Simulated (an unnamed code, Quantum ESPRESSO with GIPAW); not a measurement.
# CSO: working out the 17O quadrupolar coupling

A plane-wave PAW calculation (PBE, the unnamed code) gives this electric field gradient, in 10²¹ V/m² and Cartesian axes, at one O site of CSO (atom 2; bound to C; site symmetry 3m):

```
     -1.7265        0.0000        0.0000
      0.0000       -1.7265        0.0000
      0.0000        0.0000        3.4530
```

17O has spin 5/2, Q = -0.02558 barn and |γ|/2π = 5.7742 MHz/T. The cell is the R3m form of a database entry, atoms relaxed, static and at 0 K. 

**Task.** Find C_Q, η_Q and ν_Q, and the shift and width of the central transition under fast MAS at 14.1 T and 20 T.

1. The tensor is symmetric and traceless. Its eigenvalues, ordered by size, are V_xx = -1.7265, V_yy = -1.7265 and V_zz = 3.4530.

2. η_Q = (V_xx − V_yy)/V_zz = 0.000.

3. C_Q = eQV_zz/h. One unit of 10²¹ V/m² with one barn gives 24.18 MHz, so C_Q = 24.18 × −0.02558 × 3.4530 = -2.136 MHz. A spectrum shows its size, not its sign.

4. ν_Q = 3C_Q/[2I(2I−1)] = 0.320 MHz in size, and P_Q = |C_Q|√(1 + η²/3) = 2.136 MHz.

5. The resonances lie at ν0 = 81.42 and 115.48 MHz, so ν_Q/ν0 is 0.004 at most and second order holds. The centre of gravity moves by δ_Q = −(3/40)(P_Q/ν0)² F × 10⁶ ppm, with F = [I(I+1) − 3/4]/[I²(2I−1)²] = 0.08: -4.13 ppm at 14.1 T and -2.05 ppm at 20 T.

6. Summing the second-order term over orientations gives a full width of 8.85 ppm (0.72 kHz) and 4.40 ppm (0.51 kHz). In ppm both fall as 1/B²: (14.1/20)² = 0.497. The spinning rate must pass the static width for this shape to show cleanly.

Measured cost: 0.81 s on 2 threads of Arm Neoverse V2, shared host (unnamed code, SCF and fields at the nuclei, PBE, CSO, 3 atoms, k-mesh 4×4×4, cutoff 420 eV).

[Banner, clock, file and message-heading lines were taken out of the pw.x and gipaw.x logs.]

[Logs are printed without paths, hosts, clocks, repeated set-up lines and the standing remarks that a program may print on its own settings, such as how far it seeks lower states.]

[Hosts, paths, dates, database ids (printed as entryN), source tags and the programs' standing remarks are cut or masked in the printed files.]

[This study's Quantum ESPRESSO runs used a patched development version (8.0dev).]
